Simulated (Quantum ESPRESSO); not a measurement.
# Core-hole calculation of the Cu K edge in Cu3AsS4 (P-43m), part 2 of 4

What does one-electron theory with a core hole give for the Cu K edge of Cu3AsS4 (P-43m)?

Quantum ESPRESSO 7.5; X-ray absorption near-edge structure, plane-wave PAW PBEsol, one-electron final states by a Lanczos continued fraction.

So far. Step 2 (The field without a hole): The mesh shows no gap, so the system is treated as a metal and the core electron is put at the Fermi level (neutral cell). Step 3 (Spectrum without a core hole, Cu atom 2): Main maxima below 30 eV (height): 7.9 eV (1.21) and 21.4 eV (1.48). A K edge sees empty p states on the absorber.

## (5) The atom with a core hole

Level of this step: all-electron atom with a core hole and its PAW potential, PBEsol, scalar-relativistic (Quantum ESPRESSO).

The frozen core must hold the hole, so the absorber gets a data set of its own.

The input, Cu.pbesol-dn-kjpaw-1sch.ld1.in:

```
&input
   title='Cu', zed=29., rel=1, iswitch=3, dft='PBESOL',
   config='1s1 2s2 2p6 3s2 3p6 4s2 4p0 3d10'
/
&inputp
   file_pseudopw='Cu.pbesol-dn-kjpaw-1sch.UPF', author='',
   lpaw=.true.,
   pseudotype=3,
   lloc=-1,
   rcloc=1.9,
   which_augfun='PSQ',
   rmatch_augfun_nc=.true.,
   nlcc=.true.,
   new_core_ps=.true.,
   rcore=1.0,
   tm=.true.,
   zval=12,
   lgipaw_reconstruction=.true., use_paw_as_gipaw=.true.
/
6
4S  1  0  2.00  0.00  1.17  2.10  0.0
4S  1  0  0.00  6.10  1.17  2.10  0.0
4P  2  1  0.00  0.00  1.17  2.10  0.0
4P  2  1  0.00  6.30  1.17  2.10  0.0
3D  3  2  10.00  0.00  1.17  1.80  0.0
3D  3  2  0.00  -0.20  1.17  1.80  0.0
```

Command:

```bash
ld1.x < Cu.pbesol-dn-kjpaw-1sch.ld1.in > Cu.pbesol-dn-kjpaw-1sch.ld1.out
```

The log of the run:

```text
     [... banner and references ...]
PAW data will be used for GIPAW calculation
     --------------------------- All-electron run ----------------------------

     Cu
     scalar relativistic calculation

     atomic number is 29.00
     dft =PBESOL   lsd =0 sic =0 latt =0  beta=0.20 tr2=1.0E-14
     Exchange-correlation= PBESOL
                           (   1   4  10   8   0   0   0)
     mesh =1199 r(mesh) = 100.25372 a.u. xmin = -7.00 dx = 0.01250
     1 Ry =  13.60569312 eV, c = 137.03599908

     n l     nl                  e(Ry)          e(Ha)          e(eV)
     1 0     1S 1( 1.00)      -674.4677      -337.2339     -9176.6008
     2 0     2S 1( 2.00)       -83.1449       -41.5725     -1131.2442
     2 1     2P 1( 6.00)       -73.5548       -36.7774     -1000.7637
[...]
3 2     3D 1(10.00)        -0.7707        -0.3854       -10.4863

     final scf error:  4.8E-15 reached in  29 iterations

     Etot =   -2645.253854 Ry,   -1322.626927 Ha,  -35990.512171 eV

     Ekin =    2677.642163 Ry,    1338.821082 Ha,   36431.177568 eV
     Encl =   -6542.433956 Ry,   -3271.216978 Ha,  -89014.348680 eV
     Eh   =    1335.988728 Ry,     667.994364 Ha,   18177.052643 eV
     Exc  =    -116.450789 Ry,     -58.225395 Ha,   -1584.393701 eV

     normalization and overlap integrals

     s(1S/1S) =  1.000000  <r> =   0.0516  <r2> =    0.0036  r(max) =   0.0341
     s(1S/2S) = -0.004168
     s(1S/3S) = -0.001548
     s(1S/4S) = -0.000363
     s(2S/2S) =  1.000000  <r> =   0.2295  <r2> =    0.0621  r(max) =   0.1935
[...]
s(2P/2P) =  1.000000  <r> =   0.1990  <r2> =    0.0485  r(max) =   0.1526
     s(2P/3P) = -0.000740
     s(2P/4P) = -0.000103
     s(3S/3S) =  1.000000  <r> =   0.6906  <r2> =    0.5515  r(max) =   0.5961
[...]
Encl =   -6542.433956 Ry,   -3271.216978 Ha,  -89014.348680 eV
     Eh   =    1335.988728 Ry,     667.994364 Ha,   18177.052643 eV
     Exc  =    -116.450789 Ry,     -58.225395 Ha,   -1584.393701 eV

     normalization and overlap integrals

[...]
s(2S/4S) = -0.000210
     s(2P/2P) =  1.000000  <r> =   0.1990  <r2> =    0.0485  r(max) =   0.1526
     s(2P/3P) = -0.000740
     s(2P/4P) = -0.000103
     s(3S/3S) =  1.000000  <r> =   0.6906  <r2> =    0.5515  r(max) =   0.5961
     s(3S/4S) = -0.000123
     s(3P/3P) =  1.000000  <r> =   0.7155  <r2> =    0.6053  r(max) =   0.5961
     s(3P/4P) = -0.000064
     s(4S/4S) =  1.000000  <r> =   2.6824  <r2> =    8.4498  r(max) =   2.1334
     s(4P/4P) =  1.000000  <r> =   4.2644  <r2> =   22.4877  r(max) =   3.0274
     s(3D/3D) =  1.000000  <r> =   0.9067  <r2> =    1.1187  r(max) =   0.5671

     ------------------------ End of All-electron run ------------------------

     ---------------------- Testing the pseudopotential ----------------------

     Cu
     scalar relativistic calculation

     atomic number is 29.00   valence charge is 12.00
     dft = SLA  PW   PSX  PSC   lsd =0 sic =0 latt =0  beta=0.20 tr2=1.0E-14
     mesh =1199 r(mesh) = 100.25372 xmin = -7.00 dx = 0.01250

     n l     nl             e AE (Ry)        e PS (Ry)    De AE-PS (Ry)
     1 0     4S   1( 2.00)       -0.43137       -0.43137        0.00000
     2 1     4P   1( 0.00)       -0.08304       -0.08304        0.00000
     3 2     3D   1(10.00)       -0.77073       -0.77073        0.00001

     eps = 5.1E-15  iter =  4

     Etot =   -2645.253854 Ry,   -1322.626927 Ha,  -35990.512171 eV
     Etotps =  -217.621860 Ry,    -108.810930 Ha,   -2960.896244 eV

     Ekin =     228.134563 Ry,     114.067282 Ha,    3103.928857 eV
     Encl =    -452.547656 Ry,    -226.273828 Ha,   -6157.224525 eV
     Ehrt =     123.242013 Ry,      61.621007 Ha,    1676.793011 eV
     Ecxc =    -116.450781 Ry,     -58.225390 Ha,   -1584.393587 eV
     (Ecc =     -20.314825 Ry,     -10.157412 Ha,    -276.397269 eV)

     ---------------------- End of pseudopotential test ----------------------
```

The job ended after 0.73 s (1 MPI rank of Arm Neoverse V1, shared host; peak memory 0.16 GiB).

Removing the core electron and adding it to the valence shell costs the free atom 9002.7 eV.

## (6) Supercell with XCH, Cu atom 2

The holes are 7.4 Å apart. The excited electron is kept in the cell, where it fills the lowest empty states and screens the hole.

The input, scf.in:

```
&control
   calculation='scf', prefix='x', pseudo_dir='../pp', outdir='tmp', tprnfor=.true.
/
&system
   ibrav=0, nat=16, ntyp=4, nbnd=78
   ecutwfc=60, ecutrho=340
   occupations='smearing', smearing='mv', degauss=0.015
/
&electrons
   conv_thr=1.6e-07, electron_maxstep=120
   mixing_beta=0.5
/
ATOMIC_SPECIES
As 1.0 As.pbesol-n-kjpaw.UPF
Cu0 1.0 Cu.pbesol-dn-kjpaw-1sch.UPF
Cu 1.0 Cu.pbesol-dn-kjpaw.UPF
S 1.0 S.pbesol-nl-kjpaw.UPF
CELL_PARAMETERS angstrom
  5.25920823 0.00000000 5.25920823
  0.00000000 5.25920823 5.25920823
  -5.25920823 0.00000000 5.25920823
ATOMIC_POSITIONS crystal
As   0.00000000 0.00000000 0.00000000
As   0.50000000 0.00000000 0.50000000
Cu0  0.50000000 0.00000000 0.00000000
Cu   0.00000000 0.00000000 0.50000000
Cu   0.00000000 0.50000000 0.50000000
Cu   0.50000000 0.50000000 0.00000000
Cu   0.00000000 0.50000000 0.00000000
Cu   0.50000000 0.50000000 0.50000000
S    0.12633884 0.25267768 0.87366116
S    0.62633884 0.25267768 0.37366116
S    0.62098348 0.25267768 0.87366116
S    0.12098348 0.25267768 0.37366116
S    0.12633884 0.74732232 0.37901652
S    0.62633884 0.74732232 0.87901652
S    0.12633884 0.74732232 0.87366116
S    0.62633884 0.74732232 0.37366116
K_POINTS automatic
5 5 5 0 0 0
```

Command:

```bash
OMP_NUM_THREADS=1 mpirun --oversubscribe --bind-to none -np 4 pw.x -nk 4 -in scf.in > scf.out
```

The log of the run:

```text
     [... banner and references ...]
[banner, memory and clock lines left out]
using ibrav=0 with symmetry is DISCOURAGED, use correct ibrav instead

     G-vector sticks info

     bravais-lattice index     =            0
     lattice parameter (alat)  =      14.0551  a.u.
     unit-cell volume          =    1963.3047 (a.u.)^3
     number of atoms/cell      =           16
     number of atomic types    =            4
     number of electrons       =       125.00
     number of Kohn-Sham states=           78
     kinetic-energy cutoff     =      60.0000  Ry
     charge density cutoff     =     340.0000  Ry
     scf convergence threshold =      1.6E-07
     mixing beta               =       0.5000
     number of iterations used =            8  plain     mixing
     Exchange-correlation= SLA  PW   PSX  PSC
                           (   1   4  10   8   0   0   0)

     celldm(1)=  14.055109  celldm(2)=   0.000000  celldm(3)=   0.000000
     celldm(4)=   0.000000  celldm(5)=   0.000000  celldm(6)=   0.000000

     crystal axes: (cart. coord. in units of alat)
               a(1) = (   0.707107   0.000000   0.707107 )
               a(2) = (   0.000000   0.707107   0.707107 )
               a(3) = (  -0.707107   0.000000   0.707107 )

     reciprocal axes: (cart. coord. in units 2 pi/alat)
               b(1) = (  0.707107 -0.707107  0.707107 )
               b(2) = (  0.000000  1.414214 -0.000000 )
               b(3) = ( -0.707107 -0.707107  0.707107 )

     PseudoPot. #1 for As:     Pseudo is Projector augmented-wave + core cor, Zval =  5.0

     PseudoPot. #2 for Cu:     Pseudo is Projector augmented-wave + core cor, Zval = 12.0

[...]
Davidson diagonalization with overlap
     ethr =  2.43E-10,  avg # of iterations =  4.0

     End of self-consistent calculation

          k = 0.0000 0.0000 0.0000 ( 15473 PWs)   bands (ev):

    -8.2544  -7.6364  -6.2983  -6.2983  -6.2193  -5.8919  -5.8127  -5.8127
    -3.4811  -3.1378  -0.3360  -0.3360  -0.2539  -0.1862  -0.1757   0.2784
     0.6460   0.6460   1.3638   1.6368   2.0905   2.1010   2.1010   3.1487
[...]
6.9177   6.9177   6.9650   7.0898   7.1334   7.5174   7.6013   7.6013
     8.7318   8.7666   8.7666   9.2770   9.6302   9.6302  10.1129  10.9825
    11.1332  11.4595  11.4595  11.5382  11.9709  11.9710

     [... bands of 17 further k-points ...]

     the Fermi energy is     7.6063 ev

!    total energy              =   -2135.61727685 Ry
     total all-electron energy =    -34596.808198 Ry
     estimated scf accuracy    <       0.00000004 Ry
     smearing contrib. (-TS)   =       0.00123624 Ry
     internal energy E=F+TS    =   -2135.61851309 Ry

     The total energy is F=E-TS. E is the sum of the following terms:
     one-electron contribution =    -385.40428205 Ry
     hartree contribution      =     314.37588015 Ry
     xc contribution           =    -331.25660397 Ry
     ewald contribution        =    -561.27107615 Ry
     one-center paw contrib.   =   -1172.06243108 Ry

     convergence has been achieved in  11 iterations

     Forces acting on atoms (cartesian axes, Ry/au):

     atom    1 type  1   force =     0.00000000   -0.02999564   -0.00000000
     atom    2 type  1   force =    -0.00000000    0.02999564   -0.00000000
     atom    3 type  2   force =     0.00000000    0.00000000    0.00000000
[...]
atom   15 type  4   force =     0.00785502   -0.00610064   -0.00785502
     atom   16 type  4   force =    -0.00010904   -0.03529333    0.00010904

     Total force =     0.086749     Total SCF correction =     0.000280

     XML data file, charge density, pseudopotentials, collected wavefunctions
```

The job ended after 4.2 min (4 MPI ranks; peak memory 0.52 GiB).

Energy with the hole: -470713.555 eV, cores included.

(Part 2 of 4 ends here.)

[Banner, clock and machine lines of the logs are left out without a mark of their own.]

[Logs are printed without paths, hosts, clocks, repeated set-up lines and the standing remarks that a program may print on its own settings, such as how far it seeks lower states.]

[Hosts, paths, dates, database ids (printed as entryN), source tags and the programs' standing remarks are cut or masked in the printed files.]

[Lists of maxima count a maximum above −3 eV only where it reaches 4 % of the highest in the window and stands out from its surroundings by 2 % of it (1.5 % where it reaches 55 %); shoulders and weaker maxima are passed over, and of the rest the first, up to two pre-edge ones and the few strongest are named.]
